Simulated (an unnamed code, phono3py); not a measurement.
Computed results, one entry a study.

**Scattering channels in Ho (P6_3/mmc), one at a time**

The structure is hexagonal, space group P6_3/mmc (No. 194). Conventional cell: a = 3.588 Å, b = 3.588 Å, c = 5.567 Å, α = 90.00°, β = 90.00°, γ = 120.00°. Ho has 12 Ho at 3.47 to 3.59 Å nearest.

- method: DFT PBE, scalar-relativistic, plane waves, norm-conserving pseudopotentials, 4f in core; phono3py on the unnamed code's force constants (and 1 further level or step)
- program: the unnamed code and phono3py 4.10.0
- settings of one run: third order supercell 3×3×2, 3×3×2 supercell, pair cutoff 3.738 Å, q-mesh of the transport sums 19×19×11, isotopes natural, solver RTA, delta function tetrahedron
- notes: The last step of the mesh series (23x23x13 to 29x29x17) moves κ at 300 K by +0.1 %, while the coarsest mesh gives 164 % of the densest value. For this metal the figures are the lattice part alone, without phonon–electron scattering. The 4f electrons are frozen in the core as for a trivalent ion, so valence changes and magnetic order are left out.
- κ at 300 K, RTA, natural isotopes, mesh 19×19×11: 7.79 W/m/K
- κ at 300 K, RTA, pure, mesh 19×19×11: 7.79 W/m/K
- κ at 300 K, LBTE, mesh 19×19×11: 9.16 W/m/K
- κ at 300 K, with coherences, mesh 19×19×11: 7.84 W/m/K

On these constants κ of Ho at 300 K is 7.79 W/(m K) in the base run, by relaxation time; smearing and coherences move that between 4.62 and 7.89. The full solution gives 9.16 W/(m K) (phono3py, mesh 19×19×11). On the same constants and mesh the unnamed code's figure, which includes its coherence part, and phono3py's, which doesn't, differ by up to 2.5 %; with phono3py's own coherence part added, which is defined differently, the largest difference is 0.27 %.

Wall times in the study that this comes from, which may hold more runs than are used here (PBE, Ho, 2 atoms in the unit cell, supercell 3×3×2, third-order supercell 3×3×2), on shared hosts:

| program | run | k-mesh | cutoff | dense mesh | hardware | runs | wall time |
| --- | --- | --- | --- | --- | --- | --- | --- |
| unnamed code | finite-displacement phonons and thermal conductivity | 12×12×8 | 680.3 eV | 19×19×11 | 1 × NVIDIA GB200 (shared by up to 2 runs) with 18 threads of Arm Neoverse V2 | 1 | 8 min |
| phono3py | three-phonon scattering from given force constants | – | – | 19×19×11 | 8 threads of Intel Xeon at 2.70GHz | 8 | 13 s to 12 min each |
| phono3py | three-phonon scattering from given force constants (altered settings) | – | – | 5×5×3 | 8 threads of Intel Xeon at 2.70GHz | 1 | 0.86 s |
| phono3py | three-phonon scattering from given force constants (altered settings) | – | – | 7×7×5 | 8 threads of Intel Xeon at 2.70GHz | 1 | 1 s |
| phono3py | three-phonon scattering from given force constants (altered settings) | – | – | 11×11×5 | 8 threads of Intel Xeon at 2.70GHz | 1 | 1.3 s |
| phono3py | three-phonon scattering from given force constants | – | – | 15×15×9 | 8 threads of Intel Xeon at 2.70GHz | 1 | 6.4 s |
| phono3py | three-phonon scattering from given force constants | – | – | 23×23×13 | 8 threads of Intel Xeon at 2.70GHz | 2 | 0.59 to 48 s each |
| phono3py | three-phonon scattering from given force constants | – | – | 29×29×17 | 8 threads of Intel Xeon at 2.70GHz | 1 | 2.9 min |
| phono3py | three-phonon scattering from given force constants (altered settings) | – | – | 19×19×11 | 8 threads of Intel Xeon at 2.70GHz | 2 | 12 s each |

Each time is that of one step. Some steps read the files of earlier runs, which need not all be listed here.

[Hosts, paths, dates, database ids (printed as entryN), source tags and the programs' standing remarks are cut or masked in the printed files.]

[A step with changed settings may run another functional than the one named; its input shows which.]
